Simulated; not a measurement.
# Bands by layer and vacuum level of trilayer T-CdBr2

Wanted: the bands by layer, the work function or ionisation potential, and valence spectra of trilayer T-CdBr2. Spin–orbit coupling is left out of the bands unless a step names it.

Method: DFT, LDA, plane-wave PAW, default files, scalar-relativistic, in the first sound run; inputs show where later runs differ.

Most raw output is cut from this account.

The database entry behind the starting cell has ideal inner coordinates that were not refined, so it need not match the best structure at ambient conditions.

## (1) The structure

Symmetry: R-3m, No. 166, trigonal system. Conventional cell: a = 3.950 Å, b = 3.950 Å, c = 18.670 Å, α = 90.00°, β = 90.00°, γ = 120.00°. Nearest to Cd lie 6 Br at 2.76 Å. Br has 3 Cd at 2.76 Å nearest. Farther neighbours and most contacts between anions are not listed.

## (2) The crystal that the slab is cut from

The crystal itself, as given and without relaxation, is the reference for what the surface changes.

File input.yaml:

```yaml
crystal:
  lattice:
    - [1.975, 1.1402667816, 6.2233333333]
    - [-1.975, 1.1402667816, 6.2233333333]
    - [0.0, -2.2805335633, 6.2233333333]
  atoms:
    - { symbol: Cd, position: [0.0, 0.0, 0.0] }
    - { symbol: Br, position: [0.75, 0.75, 0.75] }
    - { symbol: Br, position: [0.25, 0.25, 0.25] }
kpoints:
  mp_grid: { grid: [8, 8, 8] }
scf:
  occupations: { method: fermi_dirac, width: 0.02 }
  n_extra_bands: 12
hamiltonian:
  xc: lda
  pseudopotentials: { kind: paw }
output:
  forces: true
  stress: true
  efg: { contact_densities: true }
  dos:
    projected: true
    de: 0.05
    e_range: [-30, 12]
    nscf_kmesh: { grid: [12, 12, 12] }
```

Run with:

```
$ dft run input.yaml --threads 4 --pin off --max-ram 12288MiB --backend cpu --events-out ev --progress --plain --runs-dir out
```

It took 5.3 s on 4 threads of AMD EPYC 9R14 (Zen 4), shared host; peak memory 0.55 GiB; 16 s of CPU time.

Numbers from this step:

```yaml
free_energy: -13508.0583 eV
fermi_energy: 5.639 eV
symmetry_operations: 12
pressure: -1.374 GPa
gap_on_the_k_mesh: 2.558 eV
zero_of_energy: valence-band maximum
share_of_occupied_states_in_no_projected_shell: 0.0082 of the occupied states in the window
```

This run's widths, added to any smearing of the DOS itself: Gaussian 0.15 eV, Lorentzian 0.2 eV plus 0.08 an eV of depth. Intensity against binding energy, zero at the valence-band maximum; values in % of the maximum within 13 eV:

| binding energy (eV) | 21.2 eV | 100 eV | 1486.7 eV | 8047.8 eV | 9251.7 eV |
| --- | --- | --- | --- | --- | --- |
| -1 | 2.90 | 0.980 | 0.911 | 2.02 | 2.20 |
| 0 | 50.5 | 12.9 | 12.0 | 28.7 | 31.1 |
| 1 | 63.8 | 15.8 | 14.6 | 36.3 | 39.4 |
| 2 | 54.3 | 13.6 | 12.6 | 31.6 | 34.5 |
| 3 | 29.1 | 8.58 | 7.79 | 20.5 | 22.6 |
| 4 | 17.1 | 7.24 | 6.46 | 17.5 | 19.8 |
| 5 | 4.64 | 5.34 | 5.21 | 6.82 | 7.14 |
| 6 | 11.8 | 20.7 | 20.6 | 21.4 | 21.6 |
| 7 | 48.0 | 86.9 | 86.8 | 87.0 | 87.1 |
| 8 | 6.22 | 11.1 | 10.9 | 12.0 | 12.3 |
| 9 | 2.03 | 3.75 | 3.57 | 5.18 | 5.57 |
| 10 | 1.03 | 2.29 | 2.01 | 4.57 | 5.20 |
| 11 | 0.640 | 2.27 | 1.73 | 6.55 | 7.72 |
| 12 | - | 4.00 | 2.64 | 14.7 | 17.7 |
| 13 | - | 14.1 | 8.62 | 57.0 | 68.9 |
| 14 | - | 13.9 | 8.45 | 56.9 | 68.8 |
| 15 | - | 3.70 | 2.32 | 14.6 | 17.7 |

Recipe: projected DOS times atomic cross section and asymmetry factor (unpolarised light, 54.7° from the beam), occupied states only, Fermi edge at 300 K, a Lorentzian width of 0.2 eV growing by 0.08 eV per eV of binding energy, and a resolution of 0.15 eV. Curves are cut 10 eV under the photon energy, above any shell that the free atom's threshold puts out of reach, or at the lower edge of the window: 11.2 eV at 21.2 eV, 15.5 eV at 100 eV, 15.5 eV at 1486.7 eV, 15.5 eV at 8047.8 eV and 15.5 eV at 9251.7 eV. Matrix elements of the solid and inelastic losses aren't modelled, nor non-dipole terms, which matter above 3 keV.

Share of each shell in the spectrum's area (%), by photon energy:

| shell | 21.2 eV | 100 eV | 1486.7 eV | 8047.8 eV | 9251.7 eV |
| --- | --- | --- | --- | --- | --- |
| Cd 5s | 0.0 | 1.0 | 0.7 | 2.8 | 3.2 |
| Cd 4d | 21.4 | 57.0 | 63.3 | 28.0 | 24.9 |
| Br 4s | 0.0 | 18.5 | 12.0 | 40.1 | 43.6 |
| Br 4p | 78.5 | 23.5 | 23.9 | 28.9 | 28.2 |

Cross sections used, in Mb an electron:

| shell | 21.2 eV | 100 eV | 1486.7 eV | 8047.8 eV | 9251.7 eV |
| --- | --- | --- | --- | --- | --- |
| Cd 5s | 0.0084 | 0.020 | 3.6e-4 | 1.4e-5 | 1.0e-5 |
| Cd 4d | 0.96 | 0.086 | 0.0026 | 1.1e-5 | 6.4e-6 |
| Br 4s | - | 0.072 | 0.0013 | 3.9e-5 | 2.9e-5 |
| Br 4p | 3.2 | 0.032 | 8.7e-4 | 9.9e-6 | 6.5e-6 |

## (3) Relaxing the atoms

System of this step: CdBr2. The cell holds 9 atoms: 6 Br and 3 Cd. Its edges and angles: a = 3.950 Å, b = 3.950 Å, c = 30.558 Å, α = 90.0°, β = 90.0°, γ = 120.0°. It derives from CdBr2. How the cell was made: sheets cut from a layered crystal; 3 sheets. Regions: L1, 1 atom (1 Br); L2, 1 atom (1 Cd); L3, 1 atom (1 Br); mid, 1 atom (1 Cd); rest, 5 atoms (4 Br and 1 Cd). Vacuum lies along c.

The cut or typed positions aren't at rest, and spectra shift with geometry, so the relaxation comes first. A dispersion term is on, which sets the spacing of the sheets. Its parameters are those fitted for PBE, a rough choice beside LDA, which binds strongly by itself.

File input.yaml:

```yaml
crystal:
  lattice:
    - [3.95, 0.0, 0.0]
    - [-1.975, 3.420800345, 0.0]
    - [0.0, 0.0, 30.5583333332]
  atoms:
    - { symbol: Br, position: [0.666666667, 0.333333333, 0.754567767] }
    - { symbol: Cd, position: [0.0, 0.0, 0.703654213] }
    - { symbol: Br, position: [0.333333333, 0.666666667, 0.65274066] }
    - { symbol: Br, position: [0.0, 0.0, 0.550913553] }
    - { symbol: Cd, position: [0.333333333, 0.666666667, 0.5] }
    - { symbol: Br, position: [0.666666667, 0.333333333, 0.449086447] }
    - { symbol: Br, position: [0.333333333, 0.666666667, 0.34725934] }
    - { symbol: Cd, position: [0.666666667, 0.333333333, 0.296345787] }
    - { symbol: Br, position: [0.0, 0.0, 0.245432233] }
kpoints:
  mp_grid: { grid: [6, 6, 1] }
scf:
  occupations: { method: fermi_dirac, width: 0.02 }
  n_extra_bands: 9
hamiltonian:
  xc: lda
  pseudopotentials: { kind: paw }
  dispersion: d3bj
output:
  forces: true
  write_potential: true
  volumetric_format: []
relax:
  f_tol: 0.03
  max_steps: 45
```

Run time: 8.5 s. Hardware: 4 threads; peak memory 0.91 GiB.

The steps of the relaxation:

| step | energy less that of the first step (eV) | largest force component (eV/Å) |
| --- | --- | --- |
| 1 | 0.0000 | 0.2756 |
| 2 | -0.0500 | 0.2271 |
| 3 | -0.1058 | 0.0557 |
| 4 | -0.1236 | 0.0499 |
| 5 | -0.1242 | 0.0065 |

Forces are held to the 12 operations that the run works with; a distortion that breaks them can't arise in this run.

The atoms that moved most (Å):

| atom | dx | dy | dz | length |
| --- | --- | --- | --- | --- |
| Br1 | 0.000 | 0.000 | -0.520 | 0.520 |
| Br9 | 0.000 | 0.000 | 0.520 | 0.520 |
| Cd2 | 0.000 | 0.000 | -0.474 | 0.474 |
| Cd8 | 0.000 | 0.000 | 0.474 | 0.474 |
| Br3 | 0.000 | 0.000 | -0.421 | 0.421 |
| Br7 | 0.000 | 0.000 | 0.421 | 0.421 |
| Br4 | 0.000 | 0.000 | -0.055 | 0.055 |
| Br6 | 0.000 | 0.000 | 0.055 | 0.055 |

Final coordinates:

```cif
data_structure
_symmetry_space_group_name_H-M 'P 1'
_symmetry_Int_Tables_number 1
_cell_length_a 3.9500
_cell_length_b 3.9500
_cell_length_c 30.5583
_cell_angle_alpha 90.000
_cell_angle_beta 90.000
_cell_angle_gamma 120.000
_cell_volume 412.91
loop_
_atom_site_label
_atom_site_type_symbol
_atom_site_fract_x
_atom_site_fract_y
_atom_site_fract_z
_atom_site_occupancy
Br1 Br 0.66667 0.33333 0.73754 1
Cd2 Cd 0.00000 0.00000 0.68814 1
Br3 Br 0.33333 0.66667 0.63896 1
Br4 Br 0.00000 0.00000 0.54911 1
Cd5 Cd 0.33333 0.66667 0.50000 1
Br6 Br 0.66667 0.33333 0.45089 1
Br7 Br 0.33333 0.66667 0.36104 1
Cd8 Cd 0.66667 0.33333 0.31186 1
Br9 Br 0.00000 0.00000 0.26246 1
```

Numbers from this step:

* free energy: -40526.5383 eV
* Fermi energy: 1.312 eV
* gap on the k-mesh: 2.705 eV
* ionisation potential, upper face: 7.147 eV
* upper vacuum level less the lowest empty level (Kohn–Sham affinity): 4.442 eV
* ionisation potential, lower face: 7.147 eV

Moves this large partly reflect the lattice, which isn't this functional's own: the parent crystal stands at -1.4 GPa.

## (4) Bands by layer

The main run: bands along the zone's path, each state's share in the top and middle regions, the DOS and the planar potential.

File input.yaml:

```yaml
crystal:
  lattice:
    - [3.95, 0.0, 0.0]
    - [-1.975, 3.420800345, 0.0]
    - [0.0, 0.0, 30.5583333332]
  atoms:
    - { symbol: Br, position: [0.6666666667, 0.3333333333, 0.7375394779] }
    - { symbol: Cd, position: [0.0, 0.0, 0.6881355777] }
    - { symbol: Br, position: [0.3333333333, 0.6666666667, 0.6389630957] }
    - { symbol: Br, position: [0.0, 0.0, 0.5491100217] }
    - { symbol: Cd, position: [0.3333333333, 0.6666666667, 0.5] }
    - { symbol: Br, position: [0.6666666667, 0.3333333333, 0.4508899783] }
    - { symbol: Br, position: [0.3333333333, 0.6666666667, 0.3610369043] }
    - { symbol: Cd, position: [0.6666666667, 0.3333333333, 0.3118644223] }
    - { symbol: Br, position: [0.0, 0.0, 0.2624605221] }
kpoints:
  mp_grid: { grid: [12, 12, 1] }
scf:
  occupations: { method: fermi_dirac, width: 0.02 }
  n_extra_bands: 14
hamiltonian:
  xc: lda
  pseudopotentials: { kind: paw }
output:
  forces: true
  write_potential: true
  volumetric_format: []
  efg: { contact_densities: true }
  dos:
    projected: true
    de: 0.05
    e_range: [-30, 12]
    method: { smearing: { sigma: 0.12, scheme: gaussian } }
  eigenstates:
    kpoints:
      - [0.33333333, 0.33333333, 0.0]
      - [0.31666667, 0.31666667, 0.0]
      - [0.3, 0.3, 0.0]
      - [0.28333333, 0.28333333, 0.0]
      - [0.26666667, 0.26666667, 0.0]
      - [0.25, 0.25, 0.0]
      # [... 40 more points ...]
      - [0.36666667, 0.26666667, 0.0]
      - [0.35, 0.3, 0.0]
    e_range: [-8.0, 6.0]
    unfold:
      supercell_matrix: [[1, 0, 0], [0, 1, 0], [0, 0, 1]]
      layers:
        axis: 3
        edges: [0.131563, 0.336451, 0.426009, 0.573991, 0.663548, 0.868436]
```

Run time: 17 s. Hardware: 4 threads; peak memory 1.3 GiB; 64 s of CPU time.

Numbers from this step:

```
free energy                                                         : -40524.0561 eV
Fermi energy                                                        : 1.322 eV
share of occupied states in no projected shell                      : 0.0083 of the occupied states in the window
ionisation potential, upper face                                    : 7.148 eV
upper vacuum level less the lowest empty level (Kohn–Sham affinity) : 4.443 eV
ionisation potential, lower face                                    : 7.148 eV
```

A(k,E), total over k along the path and E. Zero: valence-band maximum.

Ten even steps from '0' (0.0 eV⁻¹) to '9' (11.0 eV⁻¹), each cell a mean:
```
000000013200000122112222220000
000000000231013311111111100000
000000000002331000000000000000
333333332110001122211100012333
000000001211111221122222221000
000000000011111000000011100000
000000000000100000000000000000
000000000000000000000000000000
000000000000000000000000000000
000000000000000000000000000000
000011111111111111111111100000
444433446789998765555555544444
443345666788888875332222233444
002344336532123455555444332100
444333452100000123323344455444
765444210000000001232100011467
122210001222222211012333333321
222333332221112223333333322222
111110000000000000001122221111
000000000000000000000000000000
000000000000000000000000000000
000000000000000000000000000000
```
Columns: k along the path (Å⁻¹) from 0 to 2.51; rows upwards: E (eV) from -6.32 to 6.22.

A(k,E), top over k along the path and E. Zero: valence-band maximum.

Ten even steps from '0' (0.01 eV⁻¹) to '9' (2.23 eV⁻¹), each cell a mean:
```
000000013200000122222222220000
000000000231012211111111100000
000000000002321000000000000000
443334432110001123321100012334
000000001221112221123222222000
000000000012221000000011100000
000000000000100000000000000000
000000000000000000000000000000
000000000000000000000000000000
000000000000000000000000000000
000000001111111111111111000000
444333345789998655555555554444
444345776787778975432222233444
002343346521112456655544432100
444334541000000013322333455444
776543100000000000132100001467
111110011222222221012333333221
333333332211111223333333333333
111100000000000000000111111111
000000000000000000000000000000
000000000000000000000000000000
000000000000000000000000000000
```
Columns: k along the path (Å⁻¹) from 0 to 2.51; rows upwards: E (eV) from -6.32 to 6.22.

A(k,E), middle over k along the path and E. Zero: valence-band maximum.

Values in eV⁻¹, 12 rows by 16 columns, each cell a mean:
```
0.05 0.05 0.06 0.14 0.63 0.59 0.12 0.33 0.76 0.57 0.51 0.65 0.68 0.46 0.11 0.05
0.71 0.57 0.50 0.51 0.36 0.42 0.79 0.62 0.30 0.28 0.21 0.12 0.10 0.19 0.44 0.69
0.12 0.26 0.33 0.33 0.49 0.55 0.46 0.49 0.58 0.58 0.65 0.70 0.66 0.62 0.39 0.13
0.02 0.02 0.02 0.03 0.03 0.16 0.32 0.27 0.05 0.03 0.04 0.07 0.12 0.06 0.03 0.02
0.02 0.03 0.03 0.03 0.04 0.04 0.05 0.05 0.04 0.04 0.03 0.03 0.03 0.03 0.03 0.02
0.08 0.13 0.26 0.33 0.33 0.31 0.34 0.32 0.33 0.35 0.33 0.32 0.31 0.24 0.13 0.08
1.37 1.20 1.14 1.57 2.05 2.68 3.22 2.98 2.20 1.55 1.35 1.28 1.26 1.31 1.36 1.38
0.60 1.06 1.37 1.26 1.54 1.11 0.56 0.80 1.50 1.65 1.45 1.45 1.49 1.32 0.79 0.57
1.86 1.52 1.22 0.93 0.26 0.20 0.28 0.24 0.19 0.57 0.88 0.62 0.47 0.68 1.44 1.88
0.86 0.87 0.83 0.79 0.72 0.61 0.50 0.55 0.68 0.76 0.84 1.09 1.15 1.14 1.03 0.87
0.15 0.14 0.09 0.05 0.04 0.03 0.03 0.03 0.03 0.04 0.08 0.18 0.26 0.25 0.19 0.15
0.02 0.02 0.02 0.02 0.01 0.01 0.01 0.01 0.01 0.01 0.02 0.02 0.02 0.02 0.02 0.02
```
Columns: k along the path (Å⁻¹) from 0 to 2.51; rows upwards: E (eV) from -6.32 to 6.22.

Peaks of A(k,E) at the labelled points: for each region the eleven nearest the zero at most, each over 6 % of that point's highest, and the highest may be left out; weight and spread sum the levels within three half widths or 0.3 eV, so near peaks share levels. Peaks of the spectral function, the first 40 of 85 rows:

| point | weight on | E (eV) | A (1/eV) | weight near the peak | rms spread of levels (eV) |
| --- | --- | --- | --- | --- | --- |
| K | total | -4.02 | 8.683 | 3 | 0.036 |
| K | total | -2.88 | 10.7 | 4 | 0.125 |
| K | total | -2.58 | 11.21 | 6 | 0.148 |
| K | total | -2.2 | 10.43 | 3 | 0.006 |
| K | total | -0.78 | 9.027 | 4 | 0.104 |
| K | total | -0.5 | 9.722 | 6 | 0.143 |
| K | total | 4.38 | 9.425 | 3 | 0.01 |
| K | top | -4 | 1.933 | 0.605 | 0.009 |
| K | top | -2.86 | 1.665 | 1.24 | 0.138 |
| K | top | -2.58 | 2.895 | 1.24 | 0.138 |
| K | top | -2.2 | 2.165 | 0.614 | 0.006 |
| K | top | -0.76 | 1.907 | 1.225 | 0.136 |
| K | top | -0.52 | 1.894 | 1.225 | 0.136 |
| K | top | 4.38 | 2.196 | 0.688 | 0.002 |
| K | middle | -4.08 | 3.057 | 0.961 | 0.015 |
| K | middle | -2.88 | 4.426 | 1.366 | 0.044 |
| K | middle | -2.58 | 1.772 | 1.683 | 0.122 |
| K | middle | -2.2 | 3.421 | 1.024 | 0.006 |
| K | middle | -0.8 | 2.61 | 0.837 | 0.08 |
| K | middle | -0.46 | 2.983 | 0.932 | 0.042 |
| K | middle | 4.4 | 2.918 | 0.916 | 0.004 |
| Γ | total | -3.78 | 3.633 | 2 | 0.149 |
| Γ | total | -3.48 | 3.81 | 1 | 0 |
| Γ | total | -3.14 | 3.583 | 1 | 0 |
| Γ | total | -1.62 | 3.669 | 1 | 0 |
| Γ | total | -0.88 | 12.99 | 7 | 0.108 |
| Γ | total | -0.78 | 13.33 | 7 | 0.108 |
| Γ | total | -0.22 | 15.98 | 7 | 0.074 |
| Γ | total | 2.7 | 3.368 | 1 | 0 |
| Γ | total | 3.26 | 3.427 | 1 | 0 |
| Γ | total | 3.92 | 3.392 | 1 | 0 |
| Γ | total | 4.94 | 6.737 | 3 | 0.076 |
| Γ | top | -3.78 | 0.526 | 0.44 | 0.134 |
| Γ | top | -3.48 | 1.112 | 0.315 | 0 |
| Γ | top | -3.14 | 0.839 | 0.232 | 0 |
| Γ | top | -1.62 | 0.694 | 0.19 | 0 |
| Γ | top | -0.76 | 2.493 | 1.242 | 0.113 |
| Γ | top | -0.22 | 3.469 | 1.438 | 0.069 |
| Γ | top | 2.7 | 0.666 | 0.194 | 0 |
| Γ | top | 3.26 | 1.094 | 0.329 | 0 |

The DOS has structure finer than the step of the table below, so its rows give means over 1 eV, whole bins alone (the curve runs from -16.1 to 7.51 eV). Peaks (eV: height): total -13.6: 30.0, -6.9: 66.4, -0.5: 14.6, 4.1: 9.62; Br 4p -3.9: 5.43, -3.0: 5.70, -1.7: 10.7, -0.5: 13.8; Cd 4d -6.9: 64.0; Cd 5s -14.0: 0.822, -3.9: 2.62, 4.1: 5.22.

* holds the states left over by the projection beside any projected weight of its own. DOS against E, zero at the valence-band maximum; means over each step; values in states/eV/cell:

| E (eV) | total | Br 4p | Cd 4d | Cd 5s | Cd 5p* | Br 4s |
| --- | --- | --- | --- | --- | --- | --- |
| -15 | 0.00291 | 0 | 0 | 6.4e-4 | 0 | 0.00226 |
| -14 | 10.0 | 0.0647 | 0.172 | 0.486 | 0.00224 | 9.26 |
| -13 | 1.99 | 0.00887 | 0.0509 | 0.0107 | 4.1e-4 | 1.92 |
| -12 | 0 | 0 | 0 | 0 | 0 | 0 |
| -11 | 0 | 0 | 0 | 0 | 0 | 0 |
| -10 | 0 | 0 | 0 | 0 | 0 | 0 |
| -9 | 0 | 0 | 0 | 0 | 0 | 0 |
| -8 | 0.00247 | 1.5e-4 | 0.00232 | 0 | 0 | 0 |
| -7 | 30.0 | 1.03 | 28.7 | 0.0351 | 0.0308 | 0.207 |
| -6 | 0.0335 | 4.9e-4 | 0.0324 | 1.6e-5 | 1.7e-5 | 5.1e-4 |
| -5 | 0.00109 | 7.0e-4 | 6.5e-5 | 3.1e-4 | 0 | 0 |
| -4 | 5.59 | 3.59 | 0.179 | 1.57 | 0.0338 | 0.221 |
| -3 | 4.88 | 4.42 | 0.114 | 0.139 | 0.136 | 0.0704 |
| -2 | 8.67 | 8.16 | 0.142 | 0.0615 | 0.264 | 0.0390 |
| -1 | 10.2 | 9.70 | 0.311 | 0.0258 | 0.163 | 0.0193 |
| 0 | 6.64 | 6.28 | 0.300 | 0.00548 | 0.0417 | 0.00575 |
| 1 | 0 | 0 | 0 | 0 | 0 | 0 |
| 2 | 2.7e-4 | 6.1e-5 | 0 | 1.5e-4 | 0 | 4.4e-5 |
| 3 | 0.507 | 0.147 | 6.3e-4 | 0.281 | 0.0472 | 0.0316 |
| 4 | 5.32 | 1.78 | 0.00493 | 2.90 | 0.461 | 0.181 |
| 5 | 0.613 | 0.0676 | 2.1e-4 | 0.0992 | 0.443 | 0.00283 |
| 6 | 3.55 | 0.0867 | 8.8e-4 | 0.0667 | 3.39 | 0.00978 |
| 7 | 5.52 | 0.123 | 0.00154 | 0.0385 | 5.36 | 0.00470 |

Simulated valence spectra by photon energy, shown to 13 eV, since a deeper line would dwarf them at some energies; the 100 % can be that line's tail at the edge; this run's widths, added to any smearing of the DOS itself: Gaussian 0.1 eV, Lorentzian 0.1 eV. Intensity against binding energy, zero at the valence-band maximum; values in % of the maximum within 13 eV:

| binding energy (eV) | 21.2 eV | 150 eV | 1486.7 eV | 8047.8 eV | 9251.7 eV |
| --- | --- | --- | --- | --- | --- |
| -1.0 | 0.840 | 0.218 | 0.115 | 0.267 | 0.290 |
| -0.5 | 2.01 | 0.500 | 0.262 | 0.626 | 0.679 |
| 0.0 | 33.9 | 7.72 | 4.39 | 10.8 | 11.7 |
| 0.5 | 80.2 | 20.6 | 9.43 | 22.4 | 24.3 |
| 1.0 | 63.8 | 15.8 | 7.38 | 18.3 | 19.8 |
| 1.5 | 51.1 | 12.5 | 5.75 | 14.7 | 16.0 |
| 2.0 | 51.2 | 12.3 | 5.91 | 15.2 | 16.6 |
| 2.5 | 32.0 | 7.79 | 3.83 | 9.74 | 10.6 |
| 3.0 | 32.4 | 7.92 | 3.90 | 10.1 | 11.0 |
| 3.5 | 22.3 | 6.80 | 3.26 | 10.7 | 12.2 |
| 4.0 | 28.3 | 8.83 | 4.35 | 14.8 | 17.0 |
| 4.5 | 2.25 | 0.746 | 0.475 | 1.23 | 1.38 |
| 5.0 | 0.841 | 0.414 | 0.328 | 0.516 | 0.553 |
| 5.5 | 0.800 | 0.551 | 0.498 | 0.606 | 0.627 |
| 6.0 | 1.36 | 1.19 | 1.15 | 1.23 | 1.24 |
| 6.5 | 9.64 | 9.76 | 9.53 | 9.57 | 9.59 |
| 7.0 | 92.5 | 89.3 | 89.6 | 90.0 | 90.0 |
| 7.5 | 5.12 | 4.71 | 4.80 | 4.89 | 4.90 |
| 8.0 | 1.01 | 0.920 | 0.905 | 0.962 | 0.974 |
| 8.5 | 0.476 | 0.424 | 0.405 | 0.463 | 0.476 |
| 9.0 | 0.290 | 0.256 | 0.235 | 0.299 | 0.313 |
| 9.5 | 0.200 | 0.182 | 0.158 | 0.232 | 0.249 |
| 10.0 | 0.149 | 0.146 | 0.117 | 0.208 | 0.229 |
| 10.5 | 0.117 | 0.131 | 0.0954 | 0.212 | 0.240 |
| 11.0 | 0.0951 | 0.133 | 0.0856 | 0.245 | 0.283 |
| 11.5 | - | 0.156 | 0.0870 | 0.324 | 0.382 |
| 12.0 | - | 0.221 | 0.106 | 0.505 | 0.603 |
| 12.5 | - | 0.415 | 0.174 | 1.01 | 1.21 |

Maxima picked by a test of local sharpness, so broad peaks and shoulders can be missing; peaks within 0.45 eV of a curve's cut are left out. Valence peaks, by row:

| photon energy (eV) | binding energy (eV) | height (% of the maximum within 13 eV) | main shell | its share (%) |
| --- | --- | --- | --- | --- |
| 21.2 | 6.869 | 100 | Cd 4d | 91.55 |
| 21.2 | 3.819 | 31.34 | Br 4p | 98.18 |
| 21.2 | 2.969 | 32.82 | Br 4p | 98.99 |
| 21.2 | 1.719 | 61.29 | Br 4p | 99.38 |
| 21.2 | 0.4691 | 81.67 | Br 4p | 98.55 |
| 150 | 13.57 | 59.65 | Br 4s | 97.7 |
| 150 | 6.869 | 100 | Cd 4d | 96.88 |
| 150 | 3.819 | 9.963 | Br 4p | 71.69 |
| 150 | 2.969 | 8.004 | Br 4p | 94.01 |
| 150 | 1.719 | 15.12 | Br 4p | 96.71 |
| 150 | 0.4691 | 20.93 | Br 4p | 93.69 |
| 1487 | 13.62 | 21.63 | Br 4s | 94.55 |
| 1487 | 6.869 | 100 | Cd 4d | 98.66 |
| 1487 | 3.819 | 4.849 | Br 4p | 69.06 |
| 1487 | 1.719 | 6.856 | Br 4p | 94.03 |
| 1487 | 0.4691 | 9.618 | Br 4p | 87.25 |
| 8048 | 13.62 | 147.4 | Br 4s | 98.59 |
| 8048 | 6.869 | 100 | Cd 4d | 94.54 |
| 8048 | 3.769 | 16.9 | Br 4p | 51.46 |
| 8048 | 2.969 | 10.11 | Br 4p | 91.25 |
| 8048 | 1.719 | 17.55 | Br 4p | 94.71 |
| 8048 | 0.4191 | 22.85 | Br 4p | 94.18 |
| 9252 | 13.62 | 178.4 | Br 4s | 98.7 |
| 9252 | 6.869 | 100 | Cd 4d | 93.67 |
| 9252 | 3.769 | 19.42 | Br 4p | 48.7 |
| 9252 | 2.969 | 11.05 | Br 4p | 90.89 |
| 9252 | 1.719 | 19.13 | Br 4p | 94.5 |
| 9252 | 0.4191 | 24.76 | Br 4p | 94.52 |

(Continued in part 2 of 2.)

[Logs are printed without paths, hosts, clocks, repeated set-up lines and the standing remarks that a program may print on its own settings, such as how far it seeks lower states.]

[Hosts, paths, dates, database ids (printed as entryN), source tags and the programs' standing remarks are cut or masked in the printed files.]

[Maps of the electrostatic potential energy from the program leave out the sawtooth potential of an applied field or a dipole correction, so their vacuum need not be flat; work functions include it.]
